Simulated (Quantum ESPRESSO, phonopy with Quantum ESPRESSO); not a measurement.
# KF (Carobbiite): linear response and finite displacements

Aim: phonons of KF (Carobbiite) by perturbation theory and by displaced supercells.

Method: DFT PBE, scalar-relativistic, plane waves, GBRV ultrasoft pseudopotentials, in Quantum ESPRESSO 7.5.

### 1. The structure

The structure is cubic, space group Fm-3m (No. 225). The conventional cell has a = 5.344 Å, b = 5.344 Å, c = 5.344 Å, α = 90.00°, β = 90.00°, γ = 90.00°. Nearest to K lie 6 F at 2.67 Å. Nearest to F lie 6 K at 2.67 Å. Farther neighbours and most contacts between anions are not listed.

### 2. A first look

A cheap run with smearing and empty bands tells whether the crystal has a gap, which decides between fixed occupations and smearing later on.

Contents of probe.in:

```
 &control
    calculation='scf',
    prefix='x',
    outdir='./tmp',
    pseudo_dir='./pseudo',
    tprnfor=.true.,
    tstress=.true.,
    verbosity='high',
 /
 &system
    ibrav=2,
    celldm(1)=10.09812949,
    nat=2,
    ntyp=2,
    ecutwfc=45.0,
    ecutrho=270.0,
    occupations='smearing',
    smearing='gaussian',
    degauss=0.01,
 /
 &electrons
    conv_thr=1.0d-07,
    mixing_beta=0.7,
    electron_maxstep=100,
 /
ATOMIC_SPECIES
 K      39.0983  K.upf
 F      18.9984  F.upf
ATOMIC_POSITIONS crystal
 K      0.000000000   0.000000000   0.000000000
 F      0.500000000   0.500000000   0.500000000
K_POINTS automatic
 6 6 6 0 0 0
```

Run with:

```
$ OMP_NUM_THREADS=1 mpirun -n 2 pw.x -nk 2 -in probe.in > probe.out
```

Output:

```text
[banners, grids, parts of the stress and lines that vanish by symmetry left out]
Program PWSCF v.7.5
     bravais-lattice index     =            2
     lattice parameter (alat)  =      10.0981  a.u.
[...]
kinetic-energy cutoff     =      45.0000  Ry
     charge density cutoff     =     270.0000  Ry
     scf convergence threshold =      1.0E-07
[...]
Exchange-correlation=  SLA  PW   PBX  PBC
                           (   1   4   3   4   0   0   0)
[...]
48 Sym. Ops., with inversion, found
[...]
(     0          1          0      )
                  (     0          0          1      )
[...]
(  0.0000000  1.0000000  0.0000000 )
                  (  0.0000000  0.0000000  1.0000000 )
[...]
(     1          0         -1      )
                  (     0          0         -1      )
[...]
(  0.0000000 -1.0000000  0.0000000 )
[...]
(     0          1         -1      )
                  (     0          1          0      )
[...]
( -1.0000000  0.0000000  0.0000000 )
                  (  0.0000000  1.0000000  0.0000000 )
[...]
number of k points=    16  Gaussian smearing, width (Ry)=  0.0100
[...]
End of self-consistent calculation
[...]
the Fermi energy is     5.8048 ev
!    total energy              =    -105.84825108 Ry
[...]
convergence has been achieved in   7 iterations
[...]
atom    1 type  1   force =    -0.00000000   -0.00000000   -0.00000000
     atom    2 type  2   force =     0.00000000    0.00000000   -0.00000000
[...]
Total force =     0.000000     Total SCF correction =     0.000000
[...]
total   stress  (Ry/bohr**3)                   (kbar)     P=       11.07
[...]
XML data file, charge density, pseudopotentials, collected wavefunctions

   JOB DONE.
```

Run time: 2.8 s. Hardware: 2 MPI ranks of Arm Neoverse V2, shared host; 5.5 s of CPU time.

Numbers from this step:

```yaml
volume_per_atom: 19.07 Å³
pressure: 1.107 GPa
gap_on_the_k_mesh: 6.175 eV
```

A gap of 6.2 eV opens on this mesh, so the crystal is taken as an insulator; the start stands at 1.1 GPa.

### 3. Relaxation

The harmonic expansion starts where the forces on the atoms vanish, and stress shifts the frequencies, so cell and atoms are relaxed with tight thresholds.

Contents of relax.in:

```
 &control
    calculation='vc-relax',
    prefix='x',
    outdir='./tmp',
    pseudo_dir='./pseudo',
    tprnfor=.true.,
    tstress=.true.,
    forc_conv_thr=2.0d-05,
    etot_conv_thr=1.0d-07,
    nstep=40,
 /
 &system
    ibrav=2,
    celldm(1)=10.09812949,
    nat=2,
    ntyp=2,
    ecutwfc=45.0,
    ecutrho=270.0,
    occupations='fixed',
    nbnd=10,
 /
 &electrons
    conv_thr=1.0d-11,
    mixing_beta=0.7,
    electron_maxstep=100,
 /
 &ions
 /
 &cell
    press_conv_thr=0.1,
 /
ATOMIC_SPECIES
 K      39.0983  K.upf
 F      18.9984  F.upf
ATOMIC_POSITIONS crystal
 K      0.000000000   0.000000000   0.000000000
 F      0.500000000   0.500000000   0.500000000
K_POINTS automatic
 6 6 6 0 0 0
```

Run with:

```
$ OMP_NUM_THREADS=1 mpirun -n 2 pw.x -nk 2 -in relax.in > relax.out
```

Output:

```text
[banners, grids, parts of the stress and lines that vanish by symmetry left out]
[banner, memory and clock lines left out]
Program PWSCF v.7.5

[...]
kinetic-energy cutoff     =      45.0000  Ry
     charge density cutoff     =     270.0000  Ry
     scf convergence threshold =      1.0E-11
[...]
energy convergence thresh.=      1.0E-07
     force convergence thresh. =      2.0E-05
     press convergence thresh. =      1.0E-01
     Exchange-correlation=  SLA  PW   PBX  PBC
                           (   1   4   3   4   0   0   0)
[...]
48 Sym. Ops., with inversion, found
[...]
number of k points=    16
[...]
c_bands:  1 eigenvalues not converged
[...]
End of self-consistent calculation
[...]
highest occupied, lowest unoccupied level (ev):     1.5103    7.6860
!    total energy              =    -105.84825121 Ry
[...]
convergence has been achieved in  13 iterations
[...]
atom    1 type  1   force =    -0.00000000    0.00000000   -0.00000000
     atom    2 type  2   force =     0.00000000    0.00000000    0.00000000
     Total force =     0.000000     Total SCF correction =     0.000000
[...]
total   stress  (Ry/bohr**3)                   (kbar)     P=       11.00
[...]
number of bfgs steps    =   0
[...]
CELL_PARAMETERS (alat= 10.09812949)
[...]
ATOMIC_POSITIONS (crystal)
K               -0.0000000000       -0.0000000000        0.0000000000
F                0.5000000000        0.5000000000        0.5000000000
[...]
New effective cutoffs (rho, wfc):  268.45   44.83
[...]
End of self-consistent calculation
[...]
highest occupied, lowest unoccupied level (ev):     1.4713    7.6177
!    total energy              =    -105.84834884 Ry
[...]
convergence has been achieved in   7 iterations
[...]
atom    1 type  1   force =    -0.00000000    0.00000000   -0.00000000
     atom    2 type  2   force =     0.00000000   -0.00000000   -0.00000000
     Total force =     0.000000     Total SCF correction =     0.000000
[...]
total   stress  (Ry/bohr**3)                   (kbar)     P=        8.87
[...]
number of bfgs steps    =   1
[...]
WARNING: bfgs curvature condition failed, Theta= 0.988
[...]
CELL_PARAMETERS (alat= 10.09812949)
[...]
ATOMIC_POSITIONS (crystal)
K               -0.0000000000       -0.0000000000        0.0000000000
F                0.5000000000        0.5000000000        0.5000000000
[...]
New effective cutoffs (rho, wfc):  267.35   44.64
[...]
End of self-consistent calculation
[...]
highest occupied, lowest unoccupied level (ev):     1.4289    7.5432
!    total energy              =    -105.84843277 Ry
[...]
convergence has been achieved in   8 iterations
[...]
atom    1 type  1   force =     0.00000000    0.00000000    0.00000000
     atom    2 type  2   force =    -0.00000000   -0.00000000   -0.00000000
     Total force =     0.000000     Total SCF correction =     0.000000
[...]
total   stress  (Ry/bohr**3)                   (kbar)     P=        6.60
[...]
number of bfgs steps    =   2
[...]
CELL_PARAMETERS (alat= 10.09812949)
[...]
ATOMIC_POSITIONS (crystal)
[...]
New effective cutoffs (rho, wfc):  265.72   44.37
[...]
End of self-consistent calculation
[...]
highest occupied, lowest unoccupied level (ev):     1.3660    7.4329
!    total energy              =    -105.84851351 Ry
[...]
convergence has been achieved in  10 iterations
[...]
atom    1 type  1   force =     0.00000000    0.00000000    0.00000000
     atom    2 type  2   force =     0.00000000    0.00000000    0.00000000
     Total force =     0.000000     Total SCF correction =     0.000000
[...]
total   stress  (Ry/bohr**3)                   (kbar)     P=        3.29
[...]
number of bfgs steps    =   3
[...]
CELL_PARAMETERS (alat= 10.09812949)
[...]
ATOMIC_POSITIONS (crystal)
[...]
New effective cutoffs (rho, wfc):  264.09   44.10
[...]
End of self-consistent calculation
[...]
highest occupied, lowest unoccupied level (ev):     1.3036    7.3234
!    total energy              =    -105.84854129 Ry
[...]
convergence has been achieved in  10 iterations
[...]
atom    1 type  1   force =     0.00000000   -0.00000000    0.00000000
     atom    2 type  2   force =    -0.00000000    0.00000000   -0.00000000
     Total force =     0.000000     Total SCF correction =     0.000000
[...]
total   stress  (Ry/bohr**3)                   (kbar)     P=        0.08
[...]
number of bfgs steps    =   4
[...]
CELL_PARAMETERS (alat= 10.09812949)
[...]
ATOMIC_POSITIONS (crystal)
[...]
New effective cutoffs (rho, wfc):  264.04   44.09
[...]
End of self-consistent calculation
[...]
highest occupied, lowest unoccupied level (ev):     1.3021    7.3206
!    total energy              =    -105.84854131 Ry
[...]
convergence has been achieved in   6 iterations
[...]
atom    1 type  1   force =     0.00000000    0.00000000    0.00000000
     atom    2 type  2   force =    -0.00000000   -0.00000000   -0.00000000
     Total force =     0.000000     Total SCF correction =     0.000000
[...]
total   stress  (Ry/bohr**3)                   (kbar)     P=        0.00
[...]
bfgs converged in   6 scf cycles and   5 bfgs steps
[...]
End of BFGS Geometry Optimization
     Final enthalpy           =    -105.8485413092 Ry
     File ./tmp/x.bfgs deleted, as requested
[...]
CELL_PARAMETERS (alat= 10.09812949)
[...]
ATOMIC_POSITIONS (crystal)
K                0.0000000000       -0.0000000000        0.0000000000
F                0.5000000000        0.5000000000        0.5000000000
[...]
Final scf calculation at the relaxed structure.
[...]
kinetic-energy cutoff     =      45.0000  Ry
     charge density cutoff     =     270.0000  Ry
     scf convergence threshold =      1.0E-13
[...]
press convergence thresh. =      1.0E-01
     Exchange-correlation=  SLA  PW   PBX  PBC
                           (   1   4   3   4   0   0   0)
[...]
48 Sym. Ops., with inversion, found
[...]
number of k points=    16
[...]
c_bands:  1 eigenvalues not converged
     c_bands:  1 eigenvalues not converged
     c_bands:  1 eigenvalues not converged
     c_bands:  1 eigenvalues not converged
     c_bands:  1 eigenvalues not converged
[...]
End of self-consistent calculation
[...]
highest occupied, lowest unoccupied level (ev):     1.3020    7.3207
!    total energy              =    -105.84870988 Ry
[...]
convergence has been achieved in  25 iterations
[...]
atom    1 type  1   force =     0.00000000    0.00000000   -0.00000000
     atom    2 type  2   force =    -0.00000000   -0.00000000    0.00000000
     Total force =     0.000000     Total SCF correction =     0.000000
[...]
total   stress  (Ry/bohr**3)                   (kbar)     P=        0.98
[...]
XML data file, charge density, pseudopotentials, collected wavefunctions
```

The job ended after 18 s (2 MPI ranks).

The steps of the relaxation:

| step | energy less that of the first step (eV) | largest force (eV/Å) | pressure (GPa) | volume (Å³) |
| --- | --- | --- | --- | --- |
| 1 | 0.0000 | 0.0000 | 1.10 | 38.15 |
| 2 | -0.0013 | 0.0000 | 0.89 | 38.36 |
| 3 | -0.0025 | 0.0000 | 0.66 | 38.60 |
| 4 | -0.0036 | 0.0000 | 0.33 | 38.96 |
| 5 | -0.0039 | 0.0000 | 0.01 | 39.32 |
| 6 | -0.0039 | 0.0000 | 0.00 | 39.33 |
| 7 | -0.0062 | 0.0000 | 0.10 | 39.33 |

| conventional cell, symmetrised | before | after | change |
| --- | --- | --- | --- |
| a (Å) | 5.344 | 5.398 | +1.0 % |
| b (Å) | 5.344 | 5.398 | +1.0 % |
| c (Å) | 5.344 | 5.398 | +1.0 % |
| volume (Å³/atom) | 19.07 | 19.66 | +3.1 % |

Final coordinates:

```
CELL_PARAMETERS angstrom
-2.69909 0.00000 2.69909
0.00000 2.69909 2.69909
-2.69909 2.69909 0.00000
ATOMIC_POSITIONS crystal
K 0.00000 0.00000 0.00000
F 0.50000 0.50000 0.50000
```

The last row of the table of steps is pw.x's closing run on a basis chosen anew for the final cell, so its energy can jump.

Read from the output:

```
volume per atom   : 19.66 Å³
pressure          : 0.09800 GPa
gap on the k-mesh : 6.019 eV
```

The volume changes by +3.1 % from the cell with which this run began.

### 4. Ground state

The response is built on this ground state, so it is converged far tighter than an energy would need. With a gap, occupations are fixed, which also allows the response to an electric field.

Contents of scf.in:

```
 &control
    calculation='scf',
    prefix='x',
    outdir='./tmp',
    pseudo_dir='./pseudo',
    tprnfor=.true.,
    tstress=.true.,
 /
 &system
    ibrav=2,
    celldm(1)=10.20106928,
    nat=2,
    ntyp=2,
    ecutwfc=45.0,
    ecutrho=270.0,
    occupations='fixed',
    nbnd=10,
 /
 &electrons
    conv_thr=1.0d-12,
    mixing_beta=0.7,
    electron_maxstep=100,
 /
ATOMIC_SPECIES
 K      39.0983  K.upf
 F      18.9984  F.upf
ATOMIC_POSITIONS crystal
 K      0.000000000   0.000000000   0.000000000
 F      0.500000000   0.500000000   0.500000000
K_POINTS automatic
 6 6 6 0 0 0
```

Run with:

```
$ OMP_NUM_THREADS=1 mpirun -n 2 pw.x -nk 2 -in scf.in > scf.out
```

Output:

```text
[banners, grids, parts of the stress and lines that vanish by symmetry left out]
[banner, memory and clock lines left out]
Program PWSCF v.7.5

[...]
kinetic-energy cutoff     =      45.0000  Ry
     charge density cutoff     =     270.0000  Ry
     scf convergence threshold =      1.0E-12
[...]
Exchange-correlation=  SLA  PW   PBX  PBC
                           (   1   4   3   4   0   0   0)
[...]
48 Sym. Ops., with inversion, found
[...]
number of k points=    16
[...]
End of self-consistent calculation
[...]
highest occupied, lowest unoccupied level (ev):     1.3020    7.3207
!    total energy              =    -105.84870988 Ry
[...]
convergence has been achieved in  13 iterations
[...]
atom    1 type  1   force =     0.00000000    0.00000000    0.00000000
     atom    2 type  2   force =     0.00000000    0.00000000    0.00000000
     Total force =     0.000000     Total SCF correction =     0.000000
[...]
total   stress  (Ry/bohr**3)                   (kbar)     P=        0.98
[...]
XML data file, charge density, pseudopotentials, collected wavefunctions
```

Run time: 3.5 s. Hardware: 2 MPI ranks.

The cell stands at 0.098 GPa, close enough for phonons.

(Continued in part 2 of 4.)

[Host names and launcher messages were left out of these logs when they were recorded.]

[Logs are printed without paths, hosts, clocks, repeated set-up lines and the standing remarks that a program may print on its own settings, such as how far it seeks lower states.]

[Hosts, paths, dates, database ids (printed as entryN), source tags and the programs' standing remarks are cut or masked in the printed files.]
